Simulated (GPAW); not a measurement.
# PbSe (Clausthalite): optical spectrum from first principles

Aim: the dielectric function of PbSe (Clausthalite), and the optical constants that follow from it.

Calculated with GPAW 26.7.0; DFT, LDA, plane-wave PAW (GPAW data sets), scalar-relativistic, RPA, optical limit.

## 1. The structure

The structure is cubic, space group Fm-3m (No. 225). Conventional cell: a = 6.121 Å, b = 6.121 Å, c = 6.121 Å, α = 90.00°, β = 90.00°, γ = 90.00°. Pb has 6 Se at 3.06 Å nearest. Nearest to Se lie 6 Pb at 3.06 Å. Farther neighbours and most contacts between anions are not listed.

Structure file:

```cif
data_structure
_symmetry_space_group_name_H-M 'P 1'
_symmetry_Int_Tables_number 1
_cell_length_a 4.3284
_cell_length_b 4.3284
_cell_length_c 4.3284
_cell_angle_alpha 60.000
_cell_angle_beta 60.000
_cell_angle_gamma 60.000
_cell_volume 57.34
loop_
_atom_site_label
_atom_site_type_symbol
_atom_site_fract_x
_atom_site_fract_y
_atom_site_fract_z
_atom_site_occupancy
Pb1 Pb 0.00000 0.00000 0.00000 1
Se2 Se 0.50000 0.50000 0.50000 1
```

## 2. Ground state

The self-consistent density comes first; it also tells whether there is a gap, which decides the occupations and the need for a Drude term.

This step: DFT, LDA, plane-wave PAW (GPAW data sets), scalar-relativistic, ground state (GPAW 26.7.0).

The input, gs.py:

```python
from ase import Atoms
from ase.dft.bandgap import bandgap
from gpaw import GPAW, PW, FermiDirac

atoms = Atoms(['Pb', 'Se'],
              cell=[[0.000000000000, 3.060650000000, 3.060650000000],
                    [3.060650000000, 0.000000000000, 3.060650000000],
                    [3.060650000000, 3.060650000000, 0.000000000000]],
              scaled_positions=[[0.000000000000, 0.000000000000, 0.000000000000],
                                [0.500000000000, 0.500000000000, 0.500000000000]],
              pbc=[True, True, True])
atoms.calc = GPAW(mode=PW(500), xc='LDA', kpts={'size': (6, 6, 6), 'gamma': True},
                  occupations=FermiDirac(0.05), maxiter=150, txt='gs.txt')
print('energy (eV)', atoms.get_potential_energy())
print('Fermi level (eV)', atoms.calc.get_fermi_level())
print('valence electrons', atoms.calc.get_number_of_electrons())
print('gap (eV)', bandgap(atoms.calc, output=None)[0])
print('direct gap (eV)', bandgap(atoms.calc, direct=True, output=None)[0])
atoms.calc.write('gs.gpw')
```

Command:

```sh
> OMP_NUM_THREADS=1 python gs.py
```

Numbers of over 12 decimals in the logs are rounded to 6 here.

Output:

```text
__  _  _
 | _ |_)|_||  |
 |__||  | ||/\| - 26.7.0

Versions:
  Python: 3.12.14
  ASE:    3.29.0
  Numpy:  2.5.5
  Scipy:  1.18.1
  Libxc:  7.0.0

Input parameters:
  mode=PW(ecut=500.0),
  kpts=MonkhorstPack(size=(6, 6, 6), gamma=True),
  maxiter=150,
  occupations=Occupations(name='fermi-dirac', width=0.05, fixmagmom=False),
  xc=XC(name='LDA')

Diagonalizing LCAO Hamiltonian
Converting LCAO to pw mode

                Se

       Pb

Atoms  # Å, Bohr magnetons
|   | symbol |        x |        y |        z |    initial magnetic moments |
| 0 |     Pb | 0.000000 | 0.000000 | 0.000000 | ( 0.0000,  0.0000,  0.0000) |
| 1 |     Se | 3.060650 | 3.060650 | 3.060650 | ( 0.0000,  0.0000,  0.0000) |

Unit cell  # Å
| periodic |        x |        y |        z |  lengths |    angles |
|      yes | 0.000000 | 3.060650 | 3.060650 | 4.328413 | 60.000000 |
|      yes | 3.060650 | 0.000000 | 3.060650 | 4.328413 | 60.000000 |
|      yes | 3.060650 | 3.060650 | 0.000000 | 4.328413 | 60.000000 |

Number of symmetries: 48
Symmetry operations  # r_c * U_cc + t_c -> r_c
|    | kind |            matrix            |
|  0 |  σ   |  1, 0, 0,  1, 0,-1,  1,-1, 0 |
|  1 |  C2  |  1, 0, 0,  1,-1, 0,  1, 0,-1 |
|  2 |  E   |  1, 0, 0,  0, 1, 0,  0, 0, 1 |
|  3 |  σ   |  1, 0, 0,  0, 0, 1,  0, 1, 0 |
|  4 |  C4  |  1, 0,-1,  1, 0, 0,  1,-1, 0 |
|  5 |  S6  |  1, 0,-1,  1,-1, 0,  1, 0, 0 |
|  6 |  σ   |  1, 0,-1,  0, 1,-1,  0, 0,-1 |
|  7 |  C3  |  1, 0,-1,  0, 0,-1,  0, 1,-1 |
|  8 |  S6  |  1,-1, 0,  1, 0, 0,  1, 0,-1 |
|  9 |  C4  |  1,-1, 0,  1, 0,-1,  1, 0, 0 |
| 10 |  C3  |  1,-1, 0,  0,-1, 1,  0,-1, 0 |
| 11 |  σ   |  1,-1, 0,  0,-1, 0,  0,-1, 1 |
| 12 |  σ   |  0, 1, 0,  1, 0, 0,  0, 0, 1 |
| 13 |  C4  |  0, 1, 0,  0, 1,-1, -1, 1, 0 |
| 14 |  C3  |  0, 1, 0,  0, 0, 1,  1, 0, 0 |
| 15 |  S6  |  0, 1, 0, -1, 1, 0,  0, 1,-1 |
| 16 |  C2  |  0, 1,-1,  1, 0,-1,  0, 0,-1 |
| 17 |  σ   |  0, 1,-1,  0, 1, 0, -1, 1, 0 |
| 18 |  S4  |  0, 1,-1,  0, 0,-1,  1, 0,-1 |
| 19 |  C4  |  0, 1,-1, -1, 1, 0,  0, 1, 0 |
| 20 |  C3  |  0, 0, 1,  1, 0, 0,  0, 1, 0 |
| 21 |  σ   |  0, 0, 1,  0, 1, 0,  1, 0, 0 |
| 22 |  S6  |  0, 0, 1,  0,-1, 1, -1, 0, 1 |
| 23 |  C4  |  0, 0, 1, -1, 0, 1,  0,-1, 1 |
| 24 |  S4  |  0, 0,-1,  1, 0,-1,  0, 1,-1 |
| 25 |  C3  |  0, 0,-1,  0, 1,-1,  1, 0,-1 |
| 26 |  C2  |  0, 0,-1,  0,-1, 0, -1, 0, 0 |
| 27 |  S6  |  0, 0,-1, -1, 0, 0,  0,-1, 0 |
| 28 |  S4  |  0,-1, 1,  1,-1, 0,  0,-1, 0 |
| 29 |  C4  |  0,-1, 1,  0, 0, 1, -1, 0, 1 |
| 30 |  C2  |  0,-1, 1,  0,-1, 0,  1,-1, 0 |
| 31 |  σ   |  0,-1, 1, -1, 0, 1,  0, 0, 1 |
| 32 |  C3  |  0,-1, 0,  1,-1, 0,  0,-1, 1 |
| 33 |  S6  |  0,-1, 0,  0, 0,-1, -1, 0, 0 |
| 34 |  S4  |  0,-1, 0,  0,-1, 1,  1,-1, 0 |
| 35 |  C2  |  0,-1, 0, -1, 0, 0,  0, 0,-1 |
| 36 |  C2  | -1, 1, 0,  0, 1, 0,  0, 1,-1 |
| 37 |  S6  | -1, 1, 0,  0, 1,-1,  0, 1, 0 |
| 38 |  S4  | -1, 1, 0, -1, 0, 1, -1, 0, 0 |
| 39 |  C3  | -1, 1, 0, -1, 0, 0, -1, 0, 1 |
| 40 |  S6  | -1, 0, 1,  0, 0, 1,  0,-1, 1 |
| 41 |  C2  | -1, 0, 1,  0,-1, 1,  0, 0, 1 |
| 42 |  C3  | -1, 0, 1, -1, 1, 0, -1, 0, 0 |
| 43 |  S4  | -1, 0, 1, -1, 0, 0, -1, 1, 0 |
| 44 |  C2  | -1, 0, 0,  0, 0,-1,  0,-1, 0 |
| 45 |  i   | -1, 0, 0,  0,-1, 0,  0, 0,-1 |
| 46 |  σ   | -1, 0, 0, -1, 1, 0, -1, 0, 1 |
| 47 |  C2  | -1, 0, 0, -1, 0, 1, -1, 1, 0 |

BZ-sampling:
  Number of BZ points: 216
  Number of IBZ points: 16

  Monkhorst-Pack size: [6, 6, 6]
  Monkhorst-Pack shift: [0.083333, 0.083333, 0.083333]

K-points  # in reciprocal-cell coordinates
|     |                                coordinates |     weight |
|   0 | (  0.00000000,   0.00000000,   0.00000000) | 0.00462963 |
|   1 | (  0.16666667,   0.16666667,   0.00000000) | 0.02777778 |
|   2 | (  0.16666667,   0.16666667,   0.16666667) | 0.03703704 |
|   3 | (  0.33333333,   0.16666667,   0.16666667) | 0.05555556 |
|   4 | (  0.33333333,   0.33333333,  -0.33333333) | 0.05555556 |
|   5 | (  0.33333333,   0.33333333,   0.00000000) | 0.02777778 |
|   6 | (  0.33333333,   0.33333333,   0.16666667) | 0.11111111 |
|   7 | (  0.33333333,   0.33333333,   0.33333333) | 0.03703704 |
|   8 | (  0.50000000,   0.33333333,  -0.33333333) | 0.11111111 |
|   9 | (  0.50000000,   0.33333333,  -0.16666667) | 0.05555556 |
| ... |                                            |            |
|  15 | (  0.50000000,   0.50000000,   0.50000000) | 0.01851852 |

Plane wave coefficients: 1470
Cutoff: 500.0 eV

Spin-components: 1 (collinear spins)
Bands:           13
Projectors:      11
Spin-degeneracy: 2
Datatype:        complex128

Parallelization:
  kpt:    1
  domain: 1
  band:   1

Density:
  Valence electrons: 20.0
  Components: 1
  Grid points: [24 24 24]
  Charge: 0.0  # |e|

Potential:
  Grid points: [24 24 24]

species:
  Pb:
    name:    Lead
    id:
    Z:       82.0
    valence: 14
    core:    68
    charge:  0.0  # [|e|]
    compensation charges:
      type: gauss
      rc: 0.38  # [Å]
      lmax: 2
    cutoffs:
      filter: 2.36  # [Å]
      core: 2.43  # [Å]
    projectors
    | kind |    occ | energy [eV] | rcut [Å] |
    |   6s |  2.000 |     -12.249 |    1.259 |
    |   6p |  2.000 |      -3.713 |    1.275 |
    |   5d | 10.000 |     -21.326 |    1.217 |
    |    s |        |      14.962 |    1.259 |
    |    p |        |      23.498 |    1.275 |
    |    d |        |       5.885 |    1.217 |

    Using partial waves for Pb as LCAO basis

  Se:
    name:    Selenium
    id:
    Z:       34.0
    valence: 6
    core:    28
    charge:  0.0  # [|e|]
    compensation charges:
      type: gauss
      rc: 0.27  # [Å]
      lmax: 2
    cutoffs:
      filter: 1.77  # [Å]
      core: 2.67  # [Å]
    projectors
    | kind |    occ | energy [eV] | rcut [Å] |
    |   4s |  2.000 |     -17.472 |    0.847 |
    |   4p |  4.000 |      -6.656 |    1.005 |
    |    s |        |       9.739 |    0.847 |
    |    p |        |      20.555 |    1.005 |
    |    d |        |       0.000 |    0.847 |

    Using partial waves for Se as LCAO basis

Reference energy: -632988.107271  # eV

eigensolver:
  PPCG
  Converge bands: occupied
  niter=2

density mixing:
  MSR1-Mixer
  Pratt-step length: 0.05
  Maximum mixing coefficient: 0.75
  Old densities: 10
  SVD Regularization: 0.005
  Good broyden scale: 1.0
  Trust region scale: 1.0
  Backstep threshold: 4.0
  History deletion threshold: 6.0
  Fourier metric: weight=20.0, sigma=0.015

occupation numbers:
  Fermi-Dirac:
    width: 0.0500  # eV

poisson solver:
  ecut: 4000.0  # eV

xc functional:
  name: None

convergence criteria:
- Maximum [total energy] change in last 3 cyles: 0.0005 eV / valence electron
- Maximum integral of absolute [dens]ity change: 0.0001 electrons / valence electron
- Maximum integral of absolute [eigenst]ate change: 4e-08 eV^2 / valence electron
maximum number of iterations: 150

SCF iterations
|iter     |      energy | eigst |  dens |
|iter:   1||   -9.944164 | -0.07 |       |
|iter:   2||   -9.889159 | -1.86 | -1.25 |
|iter:   3||   -9.699505 | -1.72 | -1.30 |
|iter:   4||   -9.696134 | -3.62 | -1.87 |
|iter:   5||   -9.695788c| -4.58 | -2.31 |
|iter:   6||   -9.695792c| -5.46 | -3.28 |
|iter:   7||   -9.695793c| -6.49 | -3.85 |
|iter:   8||   -9.695793c| -7.35 | -4.41c|
|iter:   9||   -9.695793c| -7.61c| -5.13c|

Converged in 9 steps
SCF loop duration: 5.822 s (0.647 s/step)
Energy contributions relative to reference atoms: (reference = -632988.107271)

Energy contributions:
  Kinetic:          14.563189
  Coulomb:         -15.272891
  Zero:             -0.063617
  External:          0.000000
  Xc:               -8.921575
  Entropy:          -0.001801
  Spinorbit:         0.000000
  ----------------------------
  Free energy:      -9.696694
  Extrapolated:     -9.695793

dipole moment: (-25.971883, -25.971883, -25.971883)  # |e|*Ang

Fermi level: 5.842
Eigenvalues  # (at kpt = [0.000, 0.000, 0.000])
| band index |      eig [eV] | occ [0-2] |
|          0 |       -10.968 |     2.000 |
|        ... |               |           |
|          2 |       -10.959 |     2.000 |
|          3 |       -10.959 |     2.000 |
|          4 |       -10.959 |     2.000 |
|          5 |        -7.864 |     2.000 |
|          6 |        -0.617 |     2.000 |
|          7 |         3.891 |     2.000 |
|          8 |         3.891 |     2.000 |
|          9 |         3.891 |     2.000 |
|         10 |        10.340 |     0.000 |
|         11 |        10.340 |     0.000 |
|         12 |        10.340 |     0.000 |

Gap: 0.145 eV
Transition (v -> c):
  (s=0, k=15, n=9, [0.50, 0.50, 0.50]) -> (s=0, k=15, n=10, [0.50, 0.50, 0.50])
No difference between direct/indirect transitions

--- standard output ---
energy (eV) -9.695793
Fermi level (eV) 5.841870
valence electrons 20.0
gap (eV) 0.144968
direct gap (eV) 0.144968
```

The job ended after 7.5 s (1 thread of Arm Neoverse V1, shared host; peak memory 0.14 GiB).

Read-outs, printed or worked out from the files:

* energy: -9.696 eV
* Fermi energy: 5.842 eV
* electrons: 20

The gap, 0.14 eV, is so small that the occupations stay smeared, and the carriers that the smearing makes get a Drude term.

## 3. Bands for the response

At the fixed density, many empty bands are solved on the mesh of the response, since the spectrum sums over them.

This step: DFT, LDA, plane-wave PAW (GPAW data sets), scalar-relativistic, bands at fixed density (GPAW 26.7.0).

The input, nscf.py:

```python
from ase.dft.bandgap import bandgap
from gpaw import GPAW, FermiDirac

calc = GPAW('gs.gpw').fixed_density(kpts={'size': (10, 10, 10), 'gamma': True}, nbands=44, convergence={'bands': 38},
                                    occupations=FermiDirac(0.05), txt='nscf.txt')
print('gap (eV)', bandgap(calc, output=None)[0])
print('direct gap (eV)', bandgap(calc, direct=True, output=None)[0])
print('top band over the Fermi level (eV)', min(calc.get_eigenvalues(kpt=k)[37] for k in range(len(calc.get_ibz_k_points()))) - calc.get_fermi_level())
calc.write('full.gpw', mode='all')
```

Command:

```sh
> OMP_NUM_THREADS=1 python nscf.py
```

Output:

```text
Diagonalizing LCAO Hamiltonian
Converting LCAO to pw mode
convergence criteria:
- Maximum integral of absolute [eigenst]ate change: 4e-08 eV^2 / valence electron
maximum number of iterations: 150

SCF iterations
|iter     |      energy | eigst |  dens |
|iter:   1||             | +3.64 |       |
|iter:   2||             | +2.22 |       |
|iter:   3||             | +1.35 |       |
|iter:   4||             | +0.47 |       |
|iter:   5||             | -0.23 |       |
|iter:   6||             | -0.97 |       |
|iter:   7||             | -1.63 |       |
|iter:   8||             | -2.36 |       |
|iter:   9||             | -3.06 |       |
|iter:  10||             | -3.80 |       |
|iter:  11||             | -4.46 |       |
|iter:  12||             | -5.12 |       |
|iter:  13||             | -5.72 |       |
|iter:  14||             | -6.29 |       |
|iter:  15||             | -6.83 |       |
|iter:  16||             | -7.30 |       |
|iter:  17||             | -7.72c|       |
SCF steps: 17
  __  _  _
 | _ |_)|_||  |
 |__||  | ||/\| - 26.7.0

Versions:
  Python: 3.12.14
  ASE:    3.29.0
  Numpy:  2.5.5
  Scipy:  1.18.1
  Libxc:  7.0.0

Input parameters:
  mode=PW(ecut=500.0),
  convergence={'bands': 38},
  gpts=array([24, 24, 24]),
  kpts=MonkhorstPack(size=(10, 10, 10), gamma=True),
  maxiter=150,
  nbands=44,
  occupations=Occupations(name='fermi-dirac', width=0.05, fixmagmom=False),
  parallel={},
  xc=XC(name='LDA')

--- standard output ---
gap (eV) 0.144968
direct gap (eV) 0.144968
top band over the Fermi level (eV) 28.725952
```

Run time: 99 s. Hardware: 1 thread; peak memory 0.21 GiB.

(Continued in part 2 of 2.)

[Machine, clock and banner lines and Python warnings are left out of the logs.]

[Logs are printed without paths, hosts, clocks, repeated set-up lines and the standing remarks that a program may print on its own settings, such as how far it seeks lower states.]

[Hosts, paths, dates, database ids (printed as entryN), source tags and the programs' standing remarks are cut or masked in the printed files.]
